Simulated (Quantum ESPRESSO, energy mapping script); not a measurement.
**CrI2 monolayer: J from the energies of magnetic orders**

Aim: the exchange couplings of CrI2 monolayer from the energies of a few collinear orders, and the ordering temperature that they give.

Main program and level: Quantum ESPRESSO 7.5; PBE with U = 1.75 eV on Cr d, ortho-atomic projectors; plane waves, U on orthogonalised atomic orbitals unless named otherwise, collinear spin, no spin–orbit coupling.

## 1. Starting point

The cell holds 3 atoms: 1 Cr and 2 I. Cell: a = 4.403 Å, b = 3.947 Å, c = 18.266 Å, α = 90.0°, β = 90.0°, γ = 116.6°. It derives from CrI2. one layer cut from the bulk crystal, unrelaxed, 15 A of vacuum. Vacuum lies along c.

The cell comes from a database of computed structures, and need not be the one that the compound takes in experiment.

A Hubbard U penalises fractional filling of the shell. It raises the cost of virtual hops to the neighbours, so couplings that rest on such hops usually weaken. These runs use Quantum ESPRESSO.

## 2. Which atoms carry moments

One run in the crystal's own cell, under PBE with U = 2.62 eV on Cr d, ortho-atomic projectors, Quantum ESPRESSO with GBRV potentials, shows which elements keep a moment. Transition or f elements with 0.3 μB or more enter the spin model; moments induced on other atoms do not.

File pw.in:

```
&control
  calculation = 'scf'
  prefix = 'pw'
  outdir = './tmp/'
  pseudo_dir = './pseudo/'
  verbosity = 'low'
/
&system
  ibrav = 0
  nat = 3
  ntyp = 2
  ecutwfc = 45
  ecutrho = 360
  nbnd = 24
  occupations = 'smearing'
  smearing = 'fd'
  degauss = 0.00367493
  nspin = 2
  starting_magnetization(1) = 0.2143
/
&electrons
  conv_thr = 7.5e-09
  electron_maxstep = 120
  mixing_beta = 0.3
  mixing_mode = 'plain'
/
ATOMIC_SPECIES
  Cr 51.9961 Cr.upf
  I 126.9045 I.upf
CELL_PARAMETERS angstrom
  4.40254692 0.00000006 0.00000000
  -1.76926492 3.52820704 0.00000000
  0.00000000 0.00000000 18.26583000
ATOMIC_POSITIONS crystal
  Cr 0.00000000 0.00000000 0.50000000
  I 0.25027600 0.62513800 0.41060300
  I 0.74972400 0.37486200 0.58939700
K_POINTS automatic
  7 7 1 0 0 0
HUBBARD {ortho-atomic}
U Cr-3d 2.62
```

Command:

```
$ OMP_NUM_THREADS=1 mpirun -n 4 pw.x -nk 4 -in pw.in > pw.out
```

The program printed:

```text
Program PWSCF v.7.5 starts
[...]
unit-cell volume          =    1914.6706 (a.u.)^3
     number of atoms/cell      =            3
[...]
number of electrons       =        28.00
     number of Kohn-Sham states=           24
     kinetic-energy cutoff     =      45.0000  Ry
     charge density cutoff     =     360.0000  Ry
     scf convergence threshold =      7.5E-09
[...]
Exchange-correlation= SLA  PW   PBE  PBE
[...]
Hubbard projectors: ortho-atomic
     Hubbard parameters of DFT+U (Dudarev formulation) in eV:
[...]
atomic species   magnetization
[...]
2 Sym. Ops., with inversion, found
[...]
number of k points=    25  Fermi-Dirac smearing, width (Ry)=  0.0037
[...]
Number of occupied Hubbard levels =    3.4000
     Atomic wfc used for Hubbard projectors are orthogonalized
[...]
iteration #  1     ecut=    45.00 Ry     beta= 0.30
[...]
Number of occupied Hubbard levels =    4.5635
[...]
total energy              =    -306.75914732 Ry
     estimated scf accuracy    <       0.21033405 Ry
     total magnetization       =     4.00 Bohr mag/cell
     absolute magnetization    =     4.33 Bohr mag/cell
     iteration #  2     ecut=    45.00 Ry     beta= 0.30
[...]
total energy              =    -306.79322914 Ry
     estimated scf accuracy    <       0.03757362 Ry
     total magnetization       =     4.00 Bohr mag/cell
     absolute magnetization    =     4.26 Bohr mag/cell
     iteration #  3     ecut=    45.00 Ry     beta= 0.30
[...]
total energy              =    -306.80245803 Ry
     estimated scf accuracy    <       0.01455027 Ry
     total magnetization       =     4.00 Bohr mag/cell
     absolute magnetization    =     4.35 Bohr mag/cell
[...]
total energy              =    -306.80975665 Ry
[...]
iteration # 10     ecut=    45.00 Ry     beta= 0.30
[...]
total energy              =    -306.80975696 Ry
     estimated scf accuracy    <       0.00000003 Ry
     total magnetization       =     4.00 Bohr mag/cell
     absolute magnetization    =     4.40 Bohr mag/cell
     iteration # 11     ecut=    45.00 Ry     beta= 0.30
[...]
Magnetic moment per site  (integrated on atomic sphere of radius R)
     atom   1 (R=0.257)  charge= 12.3962  magn=  3.7415
     atom   2 (R=0.257)  charge=  4.1821  magn= -0.0571
     atom   3 (R=0.257)  charge=  4.1821  magn= -0.0571
     End of self-consistent calculation
     =================== HUBBARD OCCUPATIONS ===================
     ------------------------ ATOM    1 ------------------------
     Tr[ns(  1)] (up, down, total) =   4.27996  0.23340  4.51336
     Atomic magnetic moment for atom   1 =   4.04656
     SPIN  1
     eigenvalues:
       0.360  0.975  0.980  0.982  0.983
     eigenvectors (columns):
       0.000  0.050  0.573 -0.000  0.818
       0.385  0.595  0.529 -0.229 -0.407
[...]
occupation matrix ns (before diag.):
[...]
SPIN  2
     eigenvalues:
[...]
eigenvectors (columns):
[...]
occupation matrix ns (before diag.):
[...]
0.001  0.014 -0.042  0.042 -0.010
       0.001 -0.022  0.026 -0.010  0.036
     Number of occupied Hubbard levels =    4.5134
 ------ SPIN UP ------------
          k = 0.0000 0.0000 0.0000 (  9717 PWs)   bands (ev):
   -73.9540 -45.4338 -45.4308 -45.1255 -14.5535 -13.9566  -5.9944  -4.7983
    -4.2200  -3.9333  -3.6207  -3.3627  -3.2871  -2.7473  -2.7131  -1.7903
     0.0270   1.8703   2.2108   3.2420   3.2983   4.1786   4.4589   5.4488
          k =-0.0000 0.1783 0.0000 (  9722 PWs)   bands (ev):
[...]
k =-0.0000 0.3565 0.0000 (  9766 PWs)   bands (ev):
[...]
k =-0.0000 0.5348 0.0000 (  9769 PWs)   bands (ev):
[...]
k = 0.1429 0.0716 0.0000 (  9726 PWs)   bands (ev):
[...]
k = 0.1429 0.2499 0.0000 (  9757 PWs)   bands (ev):
[...]
k = 0.1429-0.4631 0.0000 (  9779 PWs)   bands (ev):
[...]
k = 0.1429-0.2849 0.0000 (  9704 PWs)   bands (ev):
[...]
k = 0.1429-0.1066 0.0000 (  9722 PWs)   bands (ev):
[...]
------ SPIN DOWN ----------
[...]
k =-0.0000 0.1783 0.0000 (  9722 PWs)   bands (ev):
[...]
k =-0.0000 0.3565 0.0000 (  9766 PWs)   bands (ev):
[...]
k =-0.0000 0.5348 0.0000 (  9769 PWs)   bands (ev):
[...]
k = 0.4286 0.7497 0.0000 (  9771 PWs)   bands (ev):
[...]
k = 0.4286-0.3199 0.0000 (  9769 PWs)   bands (ev):
[...]
k = 0.4286-0.1416 0.0000 (  9781 PWs)   bands (ev):
[...]
k = 0.4286 0.0367 0.0000 (  9755 PWs)   bands (ev):
[...]
-3.9885  -3.8993  -3.6025  -3.2990   1.5520   1.8382   2.4270   2.6608
     2.9231   3.5794   4.2455   4.3982   5.0107   5.3327   5.5825   5.8216
     the Fermi energy is    -1.1917 ev
!    total energy              =    -306.80975713 Ry
     estimated scf accuracy    <          4.5E-09 Ry
     smearing contrib. (-TS)   =      -0.00000002 Ry
     internal energy E=F+TS    =    -306.80975711 Ry
     The total energy is F=E-TS. E is the sum of the following terms:
     one-electron contribution =    -714.98163033 Ry
     hartree contribution      =     358.97309042 Ry
     xc contribution           =    -119.49022761 Ry
     ewald contribution        =     168.63898968 Ry
     Hubbard energy            =       0.05002073 Ry
     total magnetization       =     4.00 Bohr mag/cell
     absolute magnetization    =     4.41 Bohr mag/cell
     convergence has been achieved in  11 iterations
=------------------------------------------------------------------------------=
   JOB DONE.
=------------------------------------------------------------------------------=
```

The job ended after 65 s (4 MPI ranks of Arm Neoverse V2, shared host; peak memory 1.5 GiB).

Spin moment in the sphere by atom:

```csv
atom,spin moment in the sphere (μB)
Cr1,3.74
I2,-0.06
I3,-0.06
```

The run ends ferromagnetic; Cr carries the moments.

## 3. Order 1: parallel, cell A of 6 atoms

The parallel order is the zero of energy for this cell and mesh.

The potential files are GBRV's for PBE; pw.x takes the functional from them.

File pw.in:

```
&control
  calculation = 'scf'
  prefix = 'pw'
  outdir = './tmp/'
  pseudo_dir = './pseudo/'
  verbosity = 'low'
/
&system
  ibrav = 0
  nat = 6
  ntyp = 2
  ecutwfc = 45
  ecutrho = 360
  nbnd = 44
  occupations = 'smearing'
  smearing = 'fd'
  degauss = 0.00367493
  nspin = 2
  starting_magnetization(1) = 0.2143
/
&electrons
  conv_thr = 1.5e-08
  electron_maxstep = 120
  mixing_beta = 0.3
  mixing_mode = 'plain'
/
ATOMIC_SPECIES
  Cr 51.9961 Cr.upf
  I 126.9045 I.upf
CELL_PARAMETERS angstrom
  4.40254692 0.00000006 0.00000000
  -3.53852985 7.05641408 0.00000000
  0.00000000 0.00000000 18.26583000
ATOMIC_POSITIONS crystal
  Cr 0.00000000 0.00000000 0.50000000
  Cr 0.00000000 0.50000000 0.50000000
  I 0.25027600 0.31256900 0.41060300
  I 0.25027600 0.81256900 0.41060300
  I 0.74972400 0.18743100 0.58939700
  I 0.74972400 0.68743100 0.58939700
K_POINTS automatic
  6 4 1 0 0 0
HUBBARD {ortho-atomic}
U Cr-3d 1.75
```

The program printed:

```text
[banner, memory and clock lines left out]
Program PWSCF v.7.5 starts
[...]
unit-cell volume          =    3829.3412 (a.u.)^3
     number of atoms/cell      =            6
[...]
number of electrons       =        56.00
     number of Kohn-Sham states=           44
     kinetic-energy cutoff     =      45.0000  Ry
     charge density cutoff     =     360.0000  Ry
     scf convergence threshold =      1.5E-08
[...]
Exchange-correlation= SLA  PW   PBE  PBE
[...]
Hubbard projectors: ortho-atomic
     Hubbard parameters of DFT+U (Dudarev formulation) in eV:
[...]
atomic species   magnetization
[...]
2 Sym. Ops., with inversion, found
[...]
number of k points=    14  Fermi-Dirac smearing, width (Ry)=  0.0037
[...]
Number of occupied Hubbard levels =    6.8000
     Atomic wfc used for Hubbard projectors are orthogonalized
[...]
iteration #  1     ecut=    45.00 Ry     beta= 0.30
[...]
Number of occupied Hubbard levels =    9.1675
[...]
total energy              =    -613.55839405 Ry
     estimated scf accuracy    <       0.42496145 Ry
     total magnetization       =     8.00 Bohr mag/cell
     absolute magnetization    =     8.52 Bohr mag/cell
     iteration #  2     ecut=    45.00 Ry     beta= 0.30
[...]
total energy              =    -613.62041116 Ry
     estimated scf accuracy    <       0.07618831 Ry
     total magnetization       =     8.00 Bohr mag/cell
     absolute magnetization    =     8.44 Bohr mag/cell
     iteration #  3     ecut=    45.00 Ry     beta= 0.30
[...]
total energy              =    -613.63876294 Ry
     estimated scf accuracy    <       0.03000908 Ry
     total magnetization       =     8.00 Bohr mag/cell
     absolute magnetization    =     8.61 Bohr mag/cell
     iteration #  4     ecut=    45.00 Ry     beta= 0.30
[...]
total energy              =    -613.65187184 Ry
     estimated scf accuracy    <       0.01089080 Ry
     total magnetization       =     8.00 Bohr mag/cell
     absolute magnetization    =     8.61 Bohr mag/cell
     iteration #  5     ecut=    45.00 Ry     beta= 0.30
[...]
total energy              =    -613.65322188 Ry
     estimated scf accuracy    <       0.00111162 Ry
     total magnetization       =     8.00 Bohr mag/cell
     absolute magnetization    =     8.69 Bohr mag/cell
     iteration #  6     ecut=    45.00 Ry     beta= 0.30
[...]
total energy              =    -613.65354866 Ry
     estimated scf accuracy    <       0.00061569 Ry
     total magnetization       =     8.00 Bohr mag/cell
     absolute magnetization    =     8.74 Bohr mag/cell
     iteration #  7     ecut=    45.00 Ry     beta= 0.30
[...]
total energy              =    -613.65363542 Ry
     estimated scf accuracy    <       0.00002218 Ry
     total magnetization       =     8.00 Bohr mag/cell
     absolute magnetization    =     8.74 Bohr mag/cell
     iteration #  8     ecut=    45.00 Ry     beta= 0.30
[...]
total energy              =    -613.65365169 Ry
     estimated scf accuracy    <       0.00002398 Ry
     total magnetization       =     8.00 Bohr mag/cell
     absolute magnetization    =     8.74 Bohr mag/cell
     iteration #  9     ecut=    45.00 Ry     beta= 0.30
[...]
total energy              =    -613.65365503 Ry
     estimated scf accuracy    <       0.00000156 Ry
     total magnetization       =     8.00 Bohr mag/cell
     absolute magnetization    =     8.75 Bohr mag/cell
     iteration # 10     ecut=    45.00 Ry     beta= 0.30
[...]
total energy              =    -613.65365613 Ry
     estimated scf accuracy    <       0.00000018 Ry
     total magnetization       =     8.00 Bohr mag/cell
     absolute magnetization    =     8.75 Bohr mag/cell
     iteration # 11     ecut=    45.00 Ry     beta= 0.30
[...]
total energy              =    -613.65365645 Ry
     estimated scf accuracy    <       0.00000004 Ry
     total magnetization       =     8.00 Bohr mag/cell
     absolute magnetization    =     8.75 Bohr mag/cell
     iteration # 12     ecut=    45.00 Ry     beta= 0.30
[...]
Magnetic moment per site  (integrated on atomic sphere of radius R)
     atom   1 (R=0.257)  charge= 12.4024  magn=  3.7145
     atom   2 (R=0.257)  charge= 12.4024  magn=  3.7145
     atom   3 (R=0.257)  charge=  4.1782  magn= -0.0514
     atom   4 (R=0.257)  charge=  4.1782  magn= -0.0514
     atom   5 (R=0.257)  charge=  4.1782  magn= -0.0514
     atom   6 (R=0.257)  charge=  4.1782  magn= -0.0514
     End of self-consistent calculation
     =================== HUBBARD OCCUPATIONS ===================
     ------------------------ ATOM    1 ------------------------
     Tr[ns(  1)] (up, down, total) =   4.27753  0.25564  4.53317
     Atomic magnetic moment for atom   1 =   4.02188
     SPIN  1
     eigenvalues:
       0.367  0.972  0.978  0.980  0.981
     eigenvectors (columns):
       0.000  0.066  0.574  0.003  0.817
       0.385  0.605  0.515 -0.231 -0.409
      -0.768  0.303  0.258  0.456 -0.207
       0.409 -0.438  0.348  0.688 -0.212
      -0.306 -0.588  0.467 -0.515 -0.279
     occupation matrix ns (before diag.):
       0.980 -0.001 -0.001 -0.000 -0.000
      -0.001  0.886  0.180 -0.095  0.075
      -0.001  0.180  0.617  0.194 -0.143
      -0.000 -0.095  0.194  0.875  0.075
[...]
SPIN  2
     eigenvalues:
[...]
eigenvectors (columns):
[...]
occupation matrix ns (before diag.):
[...]
------------------------ ATOM    2 ------------------------
     Tr[ns(  2)] (up, down, total) =   4.27753  0.25564  4.53317
     Atomic magnetic moment for atom   2 =   4.02188
     SPIN  1
     eigenvalues:
[...]
eigenvectors (columns):
[...]
occupation matrix ns (before diag.):
[...]
SPIN  2
     eigenvalues:
[...]
eigenvectors (columns):
[...]
occupation matrix ns (before diag.):
       0.020  0.004  0.002  0.001  0.001
       0.004  0.049 -0.034  0.016 -0.024
       0.002 -0.034  0.100 -0.046  0.028
       0.001  0.016 -0.046  0.046 -0.011
       0.001 -0.024  0.028 -0.011  0.040
     Number of occupied Hubbard levels =    9.0663
 ------ SPIN UP ------------
          k = 0.0000 0.0000 0.0000 ( 19495 PWs)   bands (ev):
   -73.8820 -73.8818 -45.3606 -45.3560 -45.3531 -45.3523 -45.0657 -45.0656
   -14.5525 -13.9616 -13.8734 -13.6887  -6.3711  -5.8922  -5.3369  -4.5418
    -4.5136  -4.4455  -4.2221  -4.1043  -3.4901  -3.4650  -3.2895  -3.2645
    -3.1991  -3.1714  -2.9553  -2.9144  -2.7446  -2.7157  -1.6639  -1.5858
    -0.1432  -0.0035   1.7432   1.8886   2.2248   2.5112   3.2351   3.2965
     4.1940   4.2604   4.4609   4.6255
          k =-0.0000 0.1560 0.0000 ( 19499 PWs)   bands (ev):
   -73.8820 -73.8819 -45.3599 -45.3567 -45.3530 -45.3524 -45.0657 -45.0656
   -14.4676 -13.9939 -13.9213 -13.7243  -6.0390  -5.7731  -5.2710  -4.7175
    -4.5680  -4.4302  -4.4022  -3.9443  -3.9216  -3.6307  -3.4858  -3.1676
    -3.1242  -3.0768  -3.0620  -2.7660  -2.7239  -2.4829  -1.7375  -1.7318
    -0.3576  -0.3014   1.9967   2.3910   2.5956   2.7403   3.4298   3.4838
     4.1336   4.3678   4.5227   4.8479
          k = 0.0000-0.3120 0.0000 ( 19480 PWs)   bands (ev):
[...]
3.8732   3.8732   4.5157   4.5157
          k = 0.1667 0.0836 0.0000 ( 19515 PWs)   bands (ev):
[...]
3.9624   4.5320   4.6454   4.6887
          k = 0.1667 0.2396 0.0000 ( 19518 PWs)   bands (ev):
[...]
4.0470   4.3300   4.5379   4.8412
          k = 0.1667-0.2284 0.0000 ( 19500 PWs)   bands (ev):
[...]
3.8871   4.2706   4.4689   5.0444
          k = 0.1667-0.0724 0.0000 ( 19487 PWs)   bands (ev):
[...]
4.3736   4.4428   4.6979   4.8080
          k = 0.3333 0.1672 0.0000 ( 19505 PWs)   bands (ev):
[...]
4.5320   4.6454   4.7115   5.0040
          k = 0.3333 0.3231 0.0000 ( 19547 PWs)   bands (ev):
[...]
4.4265   4.7732   4.8848   4.9446
          k = 0.3333-0.1448 0.0000 ( 19560 PWs)   bands (ev):
[...]
4.4894   4.8149   5.1398   5.2464
          k = 0.3333 0.0112 0.0000 ( 19544 PWs)   bands (ev):
[...]
k =-0.5000-0.2507 0.0000 ( 19522 PWs)   bands (ev):
[...]
k =-0.5000-0.0948 0.0000 ( 19530 PWs)   bands (ev):
[...]
k =-0.5000-0.5627 0.0000 ( 19576 PWs)   bands (ev):
[...]
------ SPIN DOWN ----------
          k = 0.0000 0.0000 0.0000 ( 19495 PWs)   bands (ev):
[...]
k =-0.0000 0.1560 0.0000 ( 19499 PWs)   bands (ev):
[...]
k = 0.0000-0.3120 0.0000 ( 19480 PWs)   bands (ev):
[...]
k = 0.1667 0.0836 0.0000 ( 19515 PWs)   bands (ev):
[...]
k = 0.1667 0.2396 0.0000 ( 19518 PWs)   bands (ev):
[...]
k = 0.1667-0.2284 0.0000 ( 19500 PWs)   bands (ev):
[...]
k = 0.1667-0.0724 0.0000 ( 19487 PWs)   bands (ev):
[...]
k = 0.3333 0.1672 0.0000 ( 19505 PWs)   bands (ev):
[...]
k = 0.3333 0.3231 0.0000 ( 19547 PWs)   bands (ev):
[...]
k = 0.3333-0.1448 0.0000 ( 19560 PWs)   bands (ev):
[...]
4.8018   4.9814   5.3885   5.7613
          k = 0.3333 0.0112 0.0000 ( 19544 PWs)   bands (ev):
[...]
5.0308   5.0741   5.2133   5.4993
          k =-0.5000-0.2507 0.0000 ( 19522 PWs)   bands (ev):
[...]
5.1094   5.1827   5.3918   5.5025
          k =-0.5000-0.0948 0.0000 ( 19530 PWs)   bands (ev):
[...]
5.0658   5.2426   5.4248   5.4525
          k =-0.5000-0.5627 0.0000 ( 19576 PWs)   bands (ev):
   -69.9427 -69.9427 -41.7096 -41.7096 -41.6964 -41.6964 -40.7030 -40.7030
   -14.0350 -14.0350 -13.8213 -13.8213  -5.2769  -5.2769  -4.9339  -4.9339
    -4.5308  -4.5308  -4.2204  -4.2204  -3.6960  -3.6960  -3.3562  -3.3562
     1.5871   1.5871   1.6596   1.6596   1.8990   1.8990   2.2802   2.2802
     2.5994   2.5994   3.9757   3.9757   4.0466   4.0466   4.6512   4.6512
     4.9819   4.9819   5.6217   5.6217
     the Fermi energy is    -1.1165 ev
!    total energy              =    -613.65365663 Ry
     estimated scf accuracy    <          6.7E-09 Ry
     smearing contrib. (-TS)   =      -0.00000055 Ry
     internal energy E=F+TS    =    -613.65365607 Ry
     The total energy is F=E-TS. E is the sum of the following terms:
     one-electron contribution =   -1430.09864904 Ry
     hartree contribution      =     718.05587742 Ry
     xc contribution           =    -238.95940546 Ry
     ewald contribution        =     337.27797934 Ry
     Hubbard energy            =       0.07054168 Ry
     total magnetization       =     8.00 Bohr mag/cell
     absolute magnetization    =     8.75 Bohr mag/cell
     convergence has been achieved in  12 iterations
```

Wall time 2.9 min (4 MPI ranks); peak memory 3.1 GiB; 11 min of CPU time.

Spin moment in the sphere by atom:

```csv
atom,spin moment in the sphere (μB)
Cr1,3.71
Cr2,3.71
I3,-0.05
I4,-0.05
I5,-0.05
I6,-0.05
```

The run ends ferromagnetic.

[end of part 1 of 2]

[Logs and program files are shortened in this print: banners, set-up blocks, solver, clock and traceback lines can be left out without a mark of their own.]

[Logs are printed without paths, hosts, clocks, repeated set-up lines and the standing remarks that a program may print on its own settings, such as how far it seeks lower states.]

[Hosts, paths, dates, database ids (printed as entryN), source tags and the programs' standing remarks are cut or masked in the printed files.]

[Where a cell is said to come from a database of computed structures, the database is the Materials Project.]
